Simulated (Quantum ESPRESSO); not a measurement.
**LaNiO3: which magnetic order is lowest**

Aim: find out which collinear order of LaNiO3 costs least.

Method: LDA; plane waves with GBRV 1.5 LDA potentials, no spin-orbit coupling, in Quantum ESPRESSO 7.5.

**1. Set-up**

It takes space group R-3c (No. 167, trigonal). Conventional cell: a = 5.454 Å, b = 5.454 Å, c = 13.106 Å, α = 90.00°, β = 90.00°, γ = 120.00°. La has 12 O at 2.47 to 2.98 Å nearest. Ni has 6 O at 1.93 Å nearest. O has 2 Ni at 1.93 Å and 4 La at 2.47 to 2.98 Å nearest. Farther neighbours and most contacts between anions are not listed.

The cell comes from the Crystallography Open Database.

**2. Start 1: ferro ++**

The signs are those of the starting moments on the seeded atoms, the atoms that are given a moment.

The input, pw.in:

```
&CONTROL
  calculation = 'scf'
  prefix = 'pwscf'
  outdir = './tmp'
  pseudo_dir = './pseudo'
  disk_io = 'nowf'
/
&SYSTEM
  ibrav = 0
  nat = 10
  ntyp = 3
  ecutwfc = 40
  ecutrho = 280
  nbnd = 63
  occupations = 'smearing'
  smearing = 'fd'
  degauss = 0.00367493
  nspin = 2
  starting_magnetization(1) = 0
  starting_magnetization(2) = 0.1111
  starting_magnetization(3) = 0
/
&ELECTRONS
  conv_thr = 2d-08
  electron_maxstep = 150
  mixing_beta = 0.3
/
ATOMIC_SPECIES
La    138.9055 la_lda_v1.uspp.F.UPF
Ni     58.6934 ni_lda_v1.4.uspp.F.UPF
O      15.9990 o_lda_v1.2.uspp.F.UPF
CELL_PARAMETERS angstrom
   2.7268000000    1.5743187140    4.3687333333
  -2.7268000000    1.5743187140    4.3687333333
   0.0000000000   -3.1486374281    4.3687333333
ATOMIC_POSITIONS crystal
La      0.2500000000    0.2500000000    0.2500000000
La      0.7500000000    0.7500000000    0.7500000000
Ni      0.0000000000    0.0000000000    0.0000000000
Ni      0.5000000000    0.5000000000    0.5000000000
O       0.7967000000    0.7033000000    0.2500000000
O       0.2500000000    0.7967000000    0.7033000000
O       0.7033000000    0.2500000000    0.7967000000
O       0.2033000000    0.2967000000    0.7500000000
O       0.7500000000    0.2033000000    0.2967000000
O       0.2967000000    0.7500000000    0.2033000000
K_POINTS automatic
4 4 4 0 0 0
```

Run with:

```
$ OMP_NUM_THREADS=1 mpirun -n 4 pw.x -nk 4 -in pw.in > pw.out
```

Output:

```text
Program PWSCF v.7.5 starts

     Message from routine setup:
     using ibrav=0 with symmetry is DISCOURAGED, use correct ibrav instead

     K-points division:     npool     =       4
     Subspace diagonalization in iterative solution of the eigenvalue problem:

     G-vector sticks info
     --------------------
     sticks:   dense  smooth     PW     G-vecs:    dense   smooth      PW
     Sum        2017    1151    345                60097    25971    4183

     Using Slab Decomposition

     bravais-lattice index     =            0
     lattice parameter (alat)  =      10.1764  a.u.
     unit-cell volume          =     759.3628 (a.u.)^3
     number of atoms/cell      =           10
     number of atomic types    =            3
     number of electrons       =        94.00
     number of Kohn-Sham states=           63
     kinetic-energy cutoff     =      40.0000  Ry
     charge density cutoff     =     280.0000  Ry
     scf convergence threshold =      2.0E-08
     mixing beta               =       0.3000
     number of iterations used =            8  plain     mixing
     Exchange-correlation= SLA  PZ   NOGX NOGC
                           (   1   1   0   0   0   0   0)

     celldm(1)=  10.176443  celldm(2)=   0.000000  celldm(3)=   0.000000
     celldm(4)=   0.000000  celldm(5)=   0.000000  celldm(6)=   0.000000

     crystal axes: (cart. coord. in units of alat)
               a(1) = (   0.506356   0.292345   0.811257 )
               a(2) = (  -0.506356   0.292345   0.811257 )
               a(3) = (   0.000000  -0.584690   0.811257 )

     reciprocal axes: (cart. coord. in units 2 pi/alat)
               b(1) = (  0.987447  0.570103  0.410885 )
               b(2) = ( -0.987447  0.570103  0.410885 )
               b(3) = (  0.000000 -1.140206  0.410885 )

     PseudoPot. # 1 for La read from file:
     la_lda_v1.uspp.F.UPF
     Pseudo is Ultrasoft + core correction, Zval = 11.0
     Generated by new atomic code, or converted to UPF format
     Using radial grid of  995 points,  8 beta functions with:
                l(1) =   0
                l(2) =   0
                l(3) =   1
                l(4) =   1
                l(5) =   2
                l(6) =   2
                l(7) =   3
                l(8) =   3
     Q(r) pseudized with  8 coefficients,  rinner =    1.700   1.700   1.700
                                                       1.700   1.700   1.700
                                                       1.700

     PseudoPot. # 2 for Ni read from file:
     ni_lda_v1.4.uspp.F.UPF
     Pseudo is Ultrasoft + core correction, Zval = 18.0
     Generated by new atomic code, or converted to UPF format
     Using radial grid of  865 points,  6 beta functions with:
                l(1) =   0
                l(2) =   0
                l(3) =   1
                l(4) =   1
                l(5) =   2
                l(6) =   2
     Q(r) pseudized with 10 coefficients,  rinner =    0.980   0.980   0.980
                                                       0.980   0.980

     PseudoPot. # 3 for O  read from file:
     o_lda_v1.2.uspp.F.UPF
     Pseudo is Ultrasoft + core correction, Zval =  6.0
     Generated by new atomic code, or converted to UPF format
     Using radial grid of  737 points,  5 beta functions with:
                l(1) =   0
                l(2) =   0
                l(3) =   1
                l(4) =   1
                l(5) =   2
     Q(r) pseudized with  8 coefficients,  rinner =    0.900   0.900   0.900
                                                       0.900   0.900

     atomic species   valence    mass     pseudopotential
     La               11.00   138.90550     La( 1.00)
     Ni               18.00    58.69340     Ni( 1.00)
     O                 6.00    15.99900     O ( 1.00)

     Starting magnetic structure
     atomic species   magnetization
     La              0.000
     Ni              0.111
     O               0.000

     12 Sym. Ops., with inversion, found ( 6 have fractional translation)

   Cartesian axes

     site n.     atom                  positions (alat units)
         1        La     tau(   1) = (   0.0000000  -0.0000000   0.6084427  )
         2        La     tau(   2) = (  -0.0000000  -0.0000000   1.8253281  )
         3        Ni     tau(   3) = (   0.0000000   0.0000000   0.0000000  )
         4        Ni     tau(   4) = (   0.0000000  -0.0000000   1.2168854  )
         5        O      tau(   5) = (   0.0472937   0.2923449   1.4196996  )
         6        O      tau(   6) = (  -0.2768250  -0.1052149   1.4196996  )
         7        O      tau(   7) = (   0.2295313  -0.1871300   1.4196996  )
         8        O      tau(   8) = (  -0.0472937  -0.2923449   1.0140712  )
         9        O      tau(   9) = (   0.2768250   0.1052149   1.0140712  )
        10        O      tau(  10) = (  -0.2295313   0.1871300   1.0140712  )

     number of k points=    13  Fermi-Dirac smearing, width (Ry)=  0.0037
                       cart. coord. in units 2pi/alat
        k(    1) = (   0.0000000   0.0000000   0.0000000), wk =   0.0156250
        k(    2) = (   0.0000000  -0.2850514   0.1027213), wk =   0.0937500
        k(    3) = (   0.0000000   0.5701028  -0.2054425), wk =   0.0468750
        k(    4) = (  -0.2468618  -0.1425257   0.2054425), wk =   0.0937500
        k(    5) = (  -0.2468618   0.7126286  -0.1027213), wk =   0.1875000
        [... 8 further k-points ...]

     Dense  grid:    60097 G-vectors     FFT dimensions: (  60,  60,  60)

     Smooth grid:    25971 G-vectors     FFT dimensions: (  48,  48,  48)

     Check: negative core charge=   -0.000007
     Generating pointlists ...
     new r_m :   0.1894 (alat units)  1.9270 (a.u.) for type    1
     new r_m :   0.1481 (alat units)  1.5067 (a.u.) for type    2
     new r_m :   0.1481 (alat units)  1.5067 (a.u.) for type    3

     Initial potential from superposition of free atoms

     starting charge      89.9427, renormalised to      94.0000

     negative rho (up, down):  8.715E-02 8.715E-02
     Starting wfcs are   90 randomized atomic wfcs

     Self-consistent Calculation

     iteration #  1     ecut=    40.00 Ry     beta= 0.30
     Davidson diagonalization with overlap
     ethr =  1.00E-02,  avg # of iterations =  2.4

     total energy              =   -1044.62732212 Ry
     estimated scf accuracy    <      93.51594058 Ry

     total magnetization       =     1.53 Bohr mag/cell
     absolute magnetization    =     1.72 Bohr mag/cell

     iteration #  2     ecut=    40.00 Ry     beta= 0.30
     Davidson diagonalization with overlap
     ethr =  1.00E-02,  avg # of iterations =  5.0

     total energy              =   -1088.08908478 Ry
     estimated scf accuracy    <      57.69833658 Ry

     total magnetization       =     0.08 Bohr mag/cell
     absolute magnetization    =     0.23 Bohr mag/cell

     iteration #  3     ecut=    40.00 Ry     beta= 0.30
     Davidson diagonalization with overlap
     ethr =  1.00E-02,  avg # of iterations =  2.0

     negative rho (up, down):  3.318E-03 2.406E-03

     total energy              =   -1083.83071873 Ry
     estimated scf accuracy    <      20.72630431 Ry

     total magnetization       =     0.20 Bohr mag/cell
     absolute magnetization    =     0.28 Bohr mag/cell

     [... further iterations left out ...]

     iteration # 17     ecut=    40.00 Ry     beta= 0.30
     Davidson diagonalization with overlap
     ethr =  6.67E-10,  avg # of iterations =  3.9

     negative rho (up, down):  6.538E-02 6.535E-02

     total energy              =   -1085.33470418 Ry
     estimated scf accuracy    <       0.00000032 Ry

     total magnetization       =     0.07 Bohr mag/cell
     absolute magnetization    =     0.08 Bohr mag/cell

     iteration # 18     ecut=    40.00 Ry     beta= 0.30
     Davidson diagonalization with overlap
     ethr =  3.44E-10,  avg # of iterations =  4.5

     negative rho (up, down):  6.538E-02 6.535E-02

     total energy              =   -1085.33471150 Ry
     estimated scf accuracy    <       0.00000025 Ry

     total magnetization       =     0.04 Bohr mag/cell
     absolute magnetization    =     0.05 Bohr mag/cell

     iteration # 19     ecut=    40.00 Ry     beta= 0.30
     Davidson diagonalization with overlap
     ethr =  2.62E-10,  avg # of iterations =  3.1

     negative rho (up, down):  6.537E-02 6.536E-02

     total energy              =   -1085.33471062 Ry
     estimated scf accuracy    <       0.00000003 Ry

     total magnetization       =     0.03 Bohr mag/cell
     absolute magnetization    =     0.03 Bohr mag/cell

     iteration # 20     ecut=    40.00 Ry     beta= 0.30
     Davidson diagonalization with overlap
     ethr =  3.36E-11,  avg # of iterations =  5.2

     negative rho (up, down):  6.537E-02 6.536E-02

     Magnetic moment per site  (integrated on atomic sphere of radius R)
     atom   1 (R=0.189)  charge=  6.5394  magn= -0.0000
     atom   2 (R=0.189)  charge=  6.5394  magn= -0.0000
     atom   3 (R=0.148)  charge= 15.2794  magn=  0.0045
     atom   4 (R=0.148)  charge= 15.2794  magn=  0.0045
     atom   5 (R=0.148)  charge=  5.2764  magn=  0.0005
     atom   6 (R=0.148)  charge=  5.2764  magn=  0.0005
     atom   7 (R=0.148)  charge=  5.2764  magn=  0.0005
     atom   8 (R=0.148)  charge=  5.2764  magn=  0.0005
     atom   9 (R=0.148)  charge=  5.2764  magn=  0.0005
     atom  10 (R=0.148)  charge=  5.2764  magn=  0.0005

     End of self-consistent calculation

     [... lines left out ...]
     the Fermi energy is    12.8583 ev

!    total energy              =   -1085.33471340 Ry
     estimated scf accuracy    <       0.00000001 Ry
     smearing contrib. (-TS)   =      -0.00307545 Ry
     internal energy E=F+TS    =   -1085.33163795 Ry

     The total energy is F=E-TS. E is the sum of the following terms:
     one-electron contribution =    -592.39829033 Ry
     hartree contribution      =     357.86906810 Ry
     xc contribution           =    -211.13521739 Ry
     ewald contribution        =    -639.66719833 Ry

     total magnetization       =     0.01 Bohr mag/cell
     absolute magnetization    =     0.01 Bohr mag/cell

     convergence has been achieved in  20 iterations

=------------------------------------------------------------------------------=
   JOB DONE.
=------------------------------------------------------------------------------=
```

The job ended after 90 s (4 MPI ranks of Arm Neoverse V2, shared host; peak memory 1.1 GiB).

Spin moment in the atom's sphere by atom:

```
atom  spin moment in the atom's sphere (μB)
 La1                                 0.0000
 La2                                 0.0000
 Ni3                                 0.0045
 Ni4                                 0.0045
  O5                                 0.0005
  O6                                 0.0005
  O7                                 0.0005
  O8                                 0.0005
  O9                                 0.0005
 O10                                 0.0005
```

This step gave:

```yaml
smearing_term_ts: 0.04184 eV
magnetization: 0.012 μB
absolute_magnetization: 0.013 μB
final_state: non-magnetic
```

(Continued in part 2 of 2.)

[Logs and program files are shortened in this print: banners, set-up blocks, solver, clock and traceback lines can be left out without a mark of their own.]

[Logs are printed without paths, hosts, clocks, repeated set-up lines and the standing remarks that a program may print on its own settings, such as how far it seeks lower states.]

[Hosts, paths, dates, database ids (printed as entryN), source tags and the programs' standing remarks are cut or masked in the printed files.]

[Where a cell is said to come from a database of computed structures, the database is the Materials Project.]
